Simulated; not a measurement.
# Magnetic state of KCo2Se2 from several starts

Does KCo2Se2 prefer parallel or opposed moments?

Main program and level: unnamed code; PBEsol with U = 3.5 eV on Co d; plane-wave spin-polarised DFT, collinear, default PAW files, self-consistent single point.

## (1) Set-up

It takes space group I4/mmm (No. 139, tetragonal). Conventional cell: a = 3.898 Å, b = 3.898 Å, c = 13.341 Å, α = 90.00°, β = 90.00°, γ = 90.00°. K has 8 Se at 3.41 Å nearest. Nearest to Co lie 4 Se at 2.35 Å. Se has 4 Co at 2.35 Å and 4 K at 3.41 Å nearest. Farther neighbours and most contacts between anions are not listed.

As a file:

```cif
data_structure
_symmetry_space_group_name_H-M 'P 1'
_symmetry_Int_Tables_number 1
_cell_length_a 7.2172
_cell_length_b 7.2172
_cell_length_c 7.2172
_cell_angle_alpha 148.669
_cell_angle_beta 148.669
_cell_angle_gamma 44.899
_cell_volume 101.33
loop_
_atom_site_label
_atom_site_type_symbol
_atom_site_fract_x
_atom_site_fract_y
_atom_site_fract_z
_atom_site_occupancy
K1 K 0.00000 0.00000 0.00000 1
Co2 Co 0.25000 0.75000 0.50000 1
Co3 Co 0.75000 0.25000 0.50000 1
Se4 Se 0.34907 0.34907 0.00000 1
Se5 Se 0.65093 0.65093 0.00000 1
```

## (2) Start 1: ferro ++

The first start has every moment pointing the same way.

Input file input.yaml:

```yaml
crystal:
  lattice:
    - [-1.948806, 1.948806, 6.67027]
    - [1.948806, -1.948806, 6.67027]
    - [1.948806, 1.948806, -6.67027]
  atoms:
    - { symbol: K, position: [0.0, 0.0, 0.0] }
    - { symbol: Co, position: [0.25, 0.75, 0.5], spin: 3.0 }
    - { symbol: Co, position: [0.75, 0.25, 0.5], spin: 3.0 }
    - { symbol: Se, position: [0.349074, 0.349074, 0.0] }
    - { symbol: Se, position: [0.650926, 0.650926, 0.0] }
magnetization:
  spin_polarized: true
kpoints:
  mp_grid: { grid: [12, 12, 12] }
hamiltonian:
  xc: pbesol
  hubbard:
    sites: [{ species: Co, l: d, u_eff: 3.5 }]
    projectors: ortho-atomic
scf:
  occupations: { method: fermi_dirac, width: 0.05 }
checkpoint:
  write: ground.run
  compress: false
  write_wavefunctions: false
  write_every: 100000
```

The run is started by

```bash
> dft run input.yaml --threads 4 --pin off --max-ram 8192MiB --backend cpu --events-out ev --progress --plain --runs-dir out
```

Numbers of over 12 decimals in the logs are rounded to 6 here.

The program printed:

```text
basis.fft_grid_basis auto: the FFT boxes are laid along the combinations [[1, 0, 1], [0, 1, 1], [0, 0, 1]] of the cell's own vectors, 3.898, 3.898 and 7.217 Å long. The dense box has 27×27×50 points. Along the cell's own vectors, as sized, it would have 50×50×50, 3.43 times as many. Of the 16 symmetry operations that the crystal satisfies within crystal.symmetry.tolerance (time reversal apart; of a slab, those that k [...]
Engine: dft, x86_64-unknown-linux-gnu
Pseudopotentials: kind: paw
Pseudopotential: K, paw, valence charge 9, recommended cutoff 420 eV (normal), K.paw
Pseudopotential: Co, paw, valence charge 17, recommended cutoff 420 eV (normal), Co.paw
Pseudopotential: Se, paw, valence charge 16, recommended cutoff 420 eV (normal), Se.paw
Functional definition: PBEsol
  exchange = pbesol_x
  correlation = pbesol_c
Crystal: 5 atoms, lattice volume = 101.331 Å³
Basis set: ecut = 420 eV, 1971 PW (Γ), FFT grids on a1+a3, a2+a3, a3
Bands: 49, of which v1, the nominal top of the filled ones, is band 38 counted from 1 (37 counted from 0)
Symmetry: 16 space group operations
Space group: I4/mmm (ITA 139), of the structure as read, at distance tolerance 4.7e-5 Å
Magnetic group: BNS 139.531 (UNI 1191), of the structure as read, at distance tolerance 4.7e-5 Å
k-points: 163 of 1728
Non-local potential: K, projectors of the file, l = 0: 3, l = 1: 2, l = 2: 2
Non-local potential: Co, projectors of the file, l = 0: 3, l = 1: 2, l = 2: 3, l = 3: 1
Non-local potential: Se, projectors of the file, l = 0: 2, l = 1: 2, l = 2: 3, l = 3: 1
PAW form: soft (Blöchl's): semilocal exchange-correlation on the pseudo side does not see the compensation charge
PAW frozen core: K, regenerated for the run's functional, and the local potential with it (the file was generated under x = pbe(κ = 0.804, μ = 0.219515), c = pbe(β = 0.066725))
PAW frozen core: Co, regenerated for the run's functional, and the local potential with it (the file was generated under x = pbe(κ = 0.804, μ = 0.219515), c = pbe(β = 0.066725))
PAW frozen core: Se, regenerated for the run's functional, and the local potential with it (the file was generated under x = pbe(κ = 0.804, μ = 0.219515), c = pbe(β = 0.066725))
PAW one-centre angular grid: K, 110 points (default); XC on 64 Gauss nodes
PAW one-centre angular grid: Co, 590 points (default); XC on 64 Gauss nodes
PAW one-centre angular grid: Se, 590 points (default); XC on 64 Gauss nodes
Initial density: superposition of atomic densities (chi_scale 0.1, normalization cell, long waves kept (reshape's long-wave potential 0.05 eV rms))
Starting moments: Σ|m| = 6 μB on 2 of 5 sites
Initial wavefunctions: pseudopotential atomic-orbital guess
Functional: x = pbesol(κ = 0.804, μ = 0.123457), c = pbesol(β = 0.046)
SCF iter   1: F=—  HF=-22551.977743 eV  |F-HF|=—  |Δ(HF+E_count)|=         —  Δρ=2.05e-1 (↑3.48e-2 ↓2.05e-1)  dr2=4.57e1  dr2_m=9.42e0  M=2.643 μB ∫|m|=2.706 μB  β_m=0.30  ethr=3.10e-3  ⟨swp⟩=7.8  Hψ=63483  notcnv=0  defer=19
preconditioner: auto → Kerker (q_TF=auto, 2.595 Å⁻¹)  [metal: Δε(μ)=0.003 eV  Ē_g=11.482 eV  σ=0.050 eV  W_gap=0.01  n_scr=32 (ndim 8)  ℏωp=22.4 eV  f_vac=0.035  D(μ)=2.51/eV (n_scr^D=12)]
spin=Collinear: Kerker preconditioning applied to the charge; magnetization (m = ρ↑ − ρ↓) channel mixes plain (no charge-response kernel on spin).
SCF iter   2: F=—  HF=-22548.691283 eV  |F-HF|=—  |Δ(HF+E_count)|=    3.29e0  Δρ=4.43e-2 (↑4.43e-2 ↓3.08e-2)  dr2=2.54e0  dr2_m=2.49e-1  M=4.394 μB ∫|m|=4.493 μB  β_m=0.30  ethr=3.10e-3  ⟨swp⟩=3.2  Hψ=37476  notcnv=0  defer=1186
SCF iter   3: F=—  HF=-22548.295233 eV  |F-HF|=—  |Δ(HF+E_count)|=   3.96e-1  Δρ=3.23e-2 (↑2.50e-2 ↓3.23e-2)  dr2=1.65e0  dr2_m=5.33e-1  M=3.955 μB ∫|m|=4.057 μB  β_m=0.30  ethr=3.10e-3  ⟨swp⟩=2.5  Hψ=24942  notcnv=0  defer=1147
SCF iter   4: F=—  HF=-22548.008027 eV  |F-HF|=—  |Δ(HF+E_count)|=   2.87e-1  Δρ=2.01e-2 (↑1.26e-2 ↓2.01e-2)  dr2=8.29e-1  dr2_m=6.32e-2  M=4.641 μB ∫|m|=4.752 μB  β_m=1.00  ethr=2.20e-3  ⟨swp⟩=3.1  Hψ=26054  notcnv=0  defer=1147
SCF iter   5: F=—  HF=-22548.032760 eV  |F-HF|=—  |Δ(HF+E_count)|=   2.47e-2  Δρ=1.00e-2 (↑1.00e-2 ↓6.93e-3)  dr2=2.48e-1  dr2_m=9.88e-3  M=4.561 μB ∫|m|=4.710 μB  β_m=0.30  ethr=1.11e-3  ⟨swp⟩=2.1  Hψ=20791  notcnv=0  defer=1156
SCF iter   6: F=—  HF=-22548.074619 eV  |F-HF|=—  |Δ(HF+E_count)|=   4.19e-2  Δρ=1.58e-2 (↑4.78e-3 ↓1.58e-2)  dr2=1.35e-1  dr2_m=7.40e-2  M=4.344 μB ∫|m|=4.488 μB  β_m=0.30  ethr=3.30e-4  ⟨swp⟩=3.0  Hψ=31110  notcnv=0  defer=1169
SCF iter   7: F=—  HF=-22548.140376 eV  |F-HF|=—  |Δ(HF+E_count)|=   6.58e-2  Δρ=8.16e-3 (↑3.59e-3 ↓8.16e-3)  dr2=1.37e-2  dr2_m=2.98e-2  M=4.389 μB ∫|m|=4.535 μB  β_m=1.00  ethr=1.80e-4  ⟨swp⟩=2.4  Hψ=25089  notcnv=0  defer=1199
SCF iter   8: F=—  HF=-22548.217746 eV  |F-HF|=—  |Δ(HF+E_count)|=   7.74e-2  Δρ=4.63e-3 (↑1.01e-3 ↓4.63e-3)  dr2=9.19e-3  dr2_m=3.99e-3  M=4.371 μB ∫|m|=4.520 μB  β_m=0.30  ethr=1.82e-5  ⟨swp⟩=2.0  Hψ=29827  notcnv=0  defer=1202
SCF iter   9: F=—  HF=-22548.280802 eV  |F-HF|=—  |Δ(HF+E_count)|=   6.31e-2  Δρ=3.56e-3 (↑2.08e-3 ↓3.56e-3)  dr2=1.75e-3  dr2_m=6.91e-3  M=4.360 μB ∫|m|=4.506 μB  β_m=0.30  ethr=1.23e-5  ⟨swp⟩=2.0  Hψ=29534  notcnv=0  defer=1202
Mixer restart at iter 9: flushing history
spin-set hold released at iteration 9 (site moments contracting): the magnetisation degrees of freedom join the quasi-Newton model from the next iteration; the mixer history was flushed
[...]
SCF 1 converged in 21 iterations: F = -22548.534528 eV  dr2 = 8.73e-9
  greatest PAW one-centre occupation: 1.003 electrons in one spin orbital (limit 2), on the Co atom at site 2 (counted from 0), in its partial waves of l = 1
Symmetry: 4 space group operations
k-points: 280 of 1728 (time reversal used)
Initial density: read from a saved state, or passed on in memory by an earlier SCF of this step, an earlier step, the calling program or the single point that the run made first
Starting moments: Σ|m| = 6 μB on 2 of 5 sites; this step starts from the density that it was given
Initial wavefunctions: those read from a saved state, or passed on in memory by an earlier step or the calling program
[...]
preconditioner: auto → Kerker (q_TF=auto, 2.595 Å⁻¹)  [metal: Δε(μ)=0.011 eV  Ē_g=11.109 eV  σ=0.050 eV  W_gap=0.05  n_scr=32 (ndim 8)  ℏωp=22.4 eV  f_vac=0.079  D(μ)=2.00/eV (n_scr^D=12)]
spin=Collinear: Kerker preconditioning applied to the charge; magnetization (m = ρ↑ − ρ↓) channel mixes plain (no charge-response kernel on spin).
[...]
SCF iter   5: F=—  HF=-22548.647269 eV  |F-HF|=—  |Δ(HF+E_count)|=   4.95e-4  Δρ=6.51e-5 (↑6.51e-5 ↓5.64e-5)  dr2=9.48e-6  dr2_m=1.28e-6  M=3.329 μB ∫|m|=3.605 μB  ethr=9.43e-7  ⟨swp⟩=1.0  Hψ=72894  notcnv=0
SCF iter   6: F=—  HF=-22548.647284 eV  |F-HF|=—  |Δ(HF+E_count)|=   1.52e-5  Δρ=1.76e-5 (↑8.69e-6 ↓1.76e-5)  dr2=2.35e-7  dr2_m=9.45e-8  M=3.327 μB ∫|m|=3.605 μB  ethr=2.51e-8  ⟨swp⟩=1.0  Hψ=77255  notcnv=0
SCF iter   7: F=-22548.647285 eV  HF=-22548.647285 eV  |F-HF|=2.63e-8  |Δ(HF+E_count)|=   5.33e-7  Δρ=4.40e-6 (↑4.40e-6 ↓3.42e-6)  dr2=2.39e-8  dr2_m=2.13e-9  M=3.326 μB ∫|m|=3.604 μB  ethr=1.33e-10  ⟨swp⟩=1.1  Hψ=78527  notcnv=0
SCF iter   8: F=-22548.647285 eV  HF=-22548.647285 eV  |F-HF|=2.62e-8  |Δ(HF+E_count)|=  2.18e-11  Δρ=4.39e-6 (↑4.39e-6 ↓3.42e-6)  dr2=2.38e-8  dr2_m=2.12e-9  M=3.326 μB ∫|m|=3.604 μB  ethr=3.18e-11  ⟨swp⟩=1.7  Hψ=84506  notcnv=0
SCF 2 converged in 8 iterations: F = -22548.647285 eV  dr2 = 2.38e-8
  greatest PAW one-centre occupation: 1.003 electrons in one spin orbital (limit 2), on the Co atom at site 1 (counted from 0), in its partial waves of l = 1
iter 1 solved again at ethr=3.17e-11 eV; its pass at ethr=3.10e-3 eV (dr2=2.38e-8 eV) is discarded
SCF iter   1: F=—  HF=-22548.647285 eV  |F-HF|=—  |Δ(HF+E_count)|=         —  Δρ=4.39e-6 (↑4.39e-6 ↓3.42e-6)  dr2=2.38e-8  dr2_m=2.12e-9  M=3.326 μB ∫|m|=3.604 μB  β_m=0.30  ethr=3.17e-11  ⟨swp⟩=1.9  Hψ=90072  notcnv=0
preconditioner: auto → Kerker (q_TF=auto, 2.595 Å⁻¹)  [metal: Δε(μ)=0.001 eV  Ē_g=11.035 eV  σ=0.050 eV  W_gap=0.00  n_scr=32 (ndim 8)  ℏωp=22.4 eV  f_vac=0.079  D(μ)=2.14/eV (n_scr^D=12)]
spin=Collinear: Kerker preconditioning applied to the charge; magnetization (m = ρ↑ − ρ↓) channel mixes plain (no charge-response kernel on spin).
SCF iter   2: F=-22548.647285 eV  HF=-22548.647285 eV  |F-HF|=1.81e-9  |Δ(HF+E_count)|=   5.92e-9  Δρ=2.47e-6 (↑1.81e-6 ↓2.47e-6)  dr2=5.84e-9  dr2_m=1.50e-9  M=3.326 μB ∫|m|=3.604 μB  ethr=3.17e-11  ⟨swp⟩=5.3  Hψ=77659  notcnv=0
SCF 3 converged in 2 iterations: F = -22548.647285 eV  dr2 = 5.84e-9
Symmetry: 2 space group operations
k-points: 476 of 1728 (time reversal used)
iter 1 solved again at ethr=7.79e-12 eV; its pass at ethr=1.33e-6 eV (dr2=5.84e-9 eV) is discarded
SCF iter   1: F=—  HF=-22548.647285 eV  |F-HF|=—  |Δ(HF+E_count)|=         —  Δρ=2.47e-6 (↑1.81e-6 ↓2.47e-6)  dr2=5.84e-9  dr2_m=1.50e-9  M=3.326 μB ∫|m|=3.604 μB  ethr=7.79e-12  ⟨swp⟩=1.0  Hψ=199960  notcnv=0
spin=Collinear: Kerker preconditioning applied to the charge; magnetization (m = ρ↑ − ρ↓) channel mixes plain (no charge-response kernel on spin).
SCF iter   2: F=-22548.647285 eV  HF=-22548.647285 eV  |F-HF|=6.28e-9  |Δ(HF+E_count)|=   5.54e-9  Δρ=1.58e-6 (↑1.36e-6 ↓1.58e-6)  dr2=7.28e-9  dr2_m=3.26e-10  M=3.326 μB ∫|m|=3.604 μB  ethr=7.79e-12  ⟨swp⟩=1.0  Hψ=160872  notcnv=0
SCF 4 converged in 2 iterations: F = -22548.647285 eV  dr2 = 7.28e-9
SCF converged after 2 iterations
Stability not told: the lowest value that the SCF's own minimisation read on its close, 9.0e-2 (residual 2.7e-3), is positive but too near zero to vouch for directions that it does not look along: no lower mode is shown, and none is ruled out
Magnetization: 3.3261 μB (39.1630 up, 35.8370 down)
Absolute magnetization: 3.6017 μB (∫|ρ↑−ρ↓|, with the PAW one-centre terms)
Spin contamination: 0.2520 ħ² per cell (⟨S²⟩ above its minimum at these occupations)
Per-site moments (μB) at R_I (Å): [(0.012748, 1.407925), (1.603886, 0.971325), (1.603886, 0.971325), (-0.034453, 0.971325), (-0.034453, 0.971325)]
Free energy (F): -22548.647285 eV
Harris-Foulkes:  -22548.647285 eV  (|F-HF|=1.81e-9)
Internal energy: -22548.629323 eV  (E = F + TS)
E sigma→0 (E₀):  -22548.638304 eV
Entropy (-TS):   -0.017962 eV (-3.592 meV/atom)
Fermi energy:    9.699974 eV
--- Per-component energies (eV) ---
  E_band       = -1567.862343
  E_kinetic    = 1399.116399
  E_local      = -16004.584339  (includes V_loc(G=0)·N_el)
  E_nonlocal   = -233.268458
  E_hartree    = 7326.477332
  E_xc         = -653.832941
  E_vxc        = -766.573264  (∫ρ·V_xc dr)
  E_hubbard    = 2.606917  (on-site DFT+U / exact-exchange correction)
  E_vhub       = -22.426494  (the Hubbard potential's part of the band-sum identity)
  E_paw        = -7478.120844  (= ΣΔE_a)
  E_vpaw       = -593.081776  (= ΣTr[D̂ρ^β])
  E_aug_tail   = -0.001057  (compensation charges beyond the density's cutoff)
  E_ewald      = -6909.523957
  E_core_change = 2.501625  (= ΣΔE_core)
  E_smearing   = -0.017962  (= −TS)
  E_closure    = -0.000000  (closes the sum)
  Σ components = -22548.647285   (vs F -22548.647285, Δ=0.00e0)
--- Band table (eV; the first three rows and the last of 560) ---
  k-point 0 ↑: bands = [... 34 lower, 7.5151, 7.8060, 8.2152, 10.4082, 10.4249, 10.4972, 11.4907, 13.2615, ... 7 higher]
  k-point 1 ↑: bands = [... 34 lower, 7.4341, 7.6924, 8.2915, 10.0285, 10.1740, 10.3429, 12.1437, 13.6467, ... 7 higher]
  k-point 2 ↑: bands = [... 34 lower, 7.3316, 7.3330, 8.3816, 9.5423, 9.5997, 10.1316, 13.1275, 14.4562, ... 7 higher]
  k-point 279 ↓: bands = [... 34 lower, 9.3337, 9.4927, 11.4631, 12.2000, 12.5531, 12.9449, 13.2536, 13.4024, ... 7 higher]
Occupation matrices written to <dir>
```

The job ended after 5.4 min (4 threads of Intel Xeon Platinum 8559C (Emerald Rapids), shared host; peak memory 7.1 GiB; 21 min of CPU time).

In the SCF lines HF is the Harris–Foulkes energy and dr2 the Hartree energy of the density residual, in eV; the loop may stop once dr2 is under the threshold and the program's other checks hold. Hψ counts applications of the Hamiltonian.

Site moment by atom:

```tsv
atom	site moment (μB)
K1	0.01
Co2	1.60
Co3	1.60
Se4	-0.03
Se5	-0.03
```

The run ends ferromagnetic, with moments up to 1.60 μB.

## (3) Run 2 (antiferro +−)

Now an order with opposed moments, at the same cutoff and smearing.

The shells start from the occupation matrices of the lowest run so far, in the hope that the orders share one orbital state.

Input file input.yaml:

```yaml
crystal:
  lattice:
    - [-1.948806, 1.948806, 6.67027]
    - [1.948806, -1.948806, 6.67027]
    - [1.948806, 1.948806, -6.67027]
  atoms:
    - { symbol: K, position: [0.0, 0.0, 0.0] }
    - { symbol: Co, position: [0.25, 0.75, 0.5], spin: 3.0 }
    - { symbol: Co, position: [0.75, 0.25, 0.5], spin: -3.0 }
    - { symbol: Se, position: [0.349074, 0.349074, 0.0] }
    - { symbol: Se, position: [0.650926, 0.650926, 0.0] }
magnetization:
  spin_polarized: true
kpoints:
  mp_grid: { grid: [12, 12, 12] }
hamiltonian:
  xc: pbesol
  hubbard:
    occupation_matrices:
      a1_more:
        matrix:
          - [0.9729, -0.0003, 0.0, -0.002, 0.0]
          - [-0.0003, 0.942, 0.0, 0.0134, 0.0]
          - [0.0, 0.0, 0.9353, 0.0, -0.0086]
          - [-0.002, 0.0134, 0.0, 0.9441, 0.0]
          - [0.0, 0.0, -0.0086, 0.0, 0.9749]
      a1_less:
        matrix:
          - [0.9427, 0.0042, 0.0, 0.0129, 0.0]
          - [0.0042, 0.3677, 0.0, -0.3263, 0.0]
          - [0.0, 0.0, 0.4817, 0.0, 0.3443]
          - [0.0129, -0.3263, 0.0, 0.7048, 0.0]
          - [0.0, 0.0, 0.3443, 0.0, 0.6312]
      a2_more:
        matrix:
          - [0.9729, 0.0003, 0.0, -0.002, 0.0]
          - [0.0003, 0.942, 0.0, -0.0134, 0.0]
          - [0.0, 0.0, 0.9353, 0.0, 0.0086]
          - [-0.002, -0.0134, 0.0, 0.9441, 0.0]
          - [0.0, 0.0, 0.0086, 0.0, 0.9749]
      a2_less:
        matrix:
          - [0.9427, -0.0042, 0.0, 0.0129, 0.0]
          - [-0.0042, 0.3677, 0.0, 0.3263, 0.0]
          - [0.0, 0.0, 0.4817, 0.0, -0.3443]
          - [0.0129, 0.3263, 0.0, 0.7048, 0.0]
          - [0.0, 0.0, -0.3443, 0.0, 0.6312]
    sites:
      - { site: 1, l: d, u_eff: 3.5, starting_ns: [{ spin: up, occupation_matrix: a1_more }, { spin: down, occupation_matrix: a1_less }] }
      - { site: 2, l: d, u_eff: 3.5, starting_ns: [{ spin: up, occupation_matrix: a2_less }, { spin: down, occupation_matrix: a2_more }] }
    projectors: ortho-atomic
scf:
  occupations: { method: fermi_dirac, width: 0.05 }
  lower_state_search: "off"
checkpoint:
  write: ground.run
  compress: false
  write_wavefunctions: false
  write_every: 100000
```

The program printed:

```text
Warning: crystal.symmetry: narrowed to the stabiliser of the occupation matrices — unitary ops 8 → 2, anti-unitary 8 → 2; lowered by the specified shells (site 1, l: d), (site 2, l: d); largest admitted image defect 4.4e-16, smallest excluded 3.4e-1 — at a splitting's scale: the group the occupation matrices' own texture admits
[...]
Crystal: 5 atoms, lattice volume = 101.331 Å³
Basis set: ecut = 420 eV, 1971 PW (Γ), FFT grids on a1+a3, a2+a3, a3
Bands: 49, of which v1, the nominal top of the filled ones, is band 38 counted from 1 (37 counted from 0)
Symmetry: 2 space group operations
k-points: 476 of 1728 (time reversal used)
[...]
Starting moments: Σ|m| = 6 μB on 2 of 5 sites
[...]
SCF iter   1: F=—  HF=-22553.276915 eV  |F-HF|=—  |Δ(HF+E_count)|=         —  Δρ=1.54e-1 (↑1.54e-1 ↓1.54e-1)  dr2=4.80e1  dr2_m=1.04e1  M=0.000 μB ∫|m|=2.337 μB  β_m=0.30  ethr=3.10e-3  ⟨swp⟩=6.6  Hψ=177281  notcnv=0  defer=575
[...]
SCF iter  50: F=-22548.759775 eV  HF=-22548.759775 eV  |F-HF|=1.64e-8  |Δ(HF+E_count)|=   1.77e-7  Δρ=4.78e-6 (↑4.78e-6 ↓2.59e-6)  dr2=3.36e-8  dr2_m=2.99e-9  M=0.000 μB ∫|m|=4.080 μB  ethr=1.18e-10  ⟨swp⟩=1.0  Hψ=130439  notcnv=0
WARN: hamiltonian.hubbard: on 2 of 4 specified blocks the occupation matrix of this SCF's result fails the test of the specified filling. At site 1 ↓ (sites count from 0 in the list of atoms of the cell that this SCF solves) the least filled combination of the orbitals specified full has occupation 0.310, and the fullest combination of the orbitals specified empty has occupation 0.597; the filling counts as kept wher [...]
SCF 1 converged in 50 iterations: F = -22548.759775 eV  dr2 = 3.36e-8
[...]
SCF converged after 50 iterations
Magnetization: 0.0000 μB (37.5000 up, 37.5000 down)
Absolute magnetization: 4.0779 μB (∫|ρ↑−ρ↓|, with the PAW one-centre terms)
[...]
Per-site moments (μB) at R_I (Å): [(2.642779002522363e-7, 1.407925), (1.828640, 0.971325), (-1.828613, 0.971325), (0.026817, 0.971325), (-0.026819, 0.971325)]
Free energy (F): -22548.759775 eV
[...]
Internal energy: -22548.746803 eV  (E = F + TS)
E sigma→0 (E₀):  -22548.753289 eV
Entropy (-TS):   -0.012971 eV (-2.594 meV/atom)
Fermi energy:    10.102635 eV
[...]
--- Specified on-site occupations, and those of the state reported ---
  electrons in the specified blocks: 15.7946 specified, 15.6713 found
  site 2 (l=d) ↑: largest change of an orbital's occupation 0.6530; electrons 3.1281 specified, 2.9771 found; spectral distance 0.1735
  site 1 (l=d) ↓: largest change of an orbital's occupation 0.6527; electrons 3.1281 specified, 2.9771 found; spectral distance 0.1735
[...]
Occupation matrices written to <dir>
```

The job ended after 4.3 min (4 threads; peak memory 3.7 GiB).

Site moment by atom:

```tsv
atom	site moment (μB)
K1	0.00
Co2	1.83
Co3	-1.83
Se4	0.03
Se5	-0.03
```

The program warns that the typed orbital occupations were not kept in this run.

The run ends antiferromagnetic, with moments up to 1.83 μB, 22.5 meV an atom below the first run in free energy.

(Part 1 of 2 ends here.)

[Logs and program files are shortened in this print: banners, set-up blocks, solver, clock and traceback lines can be left out without a mark of their own.]

[Logs are printed without paths, hosts, clocks, repeated set-up lines and the standing remarks that a program may print on its own settings, such as how far it seeks lower states.]

[Hosts, paths, dates, database ids (printed as entryN), source tags and the programs' standing remarks are cut or masked in the printed files.]

[Where a cell is said to come from a database of computed structures, the database is the Materials Project.]
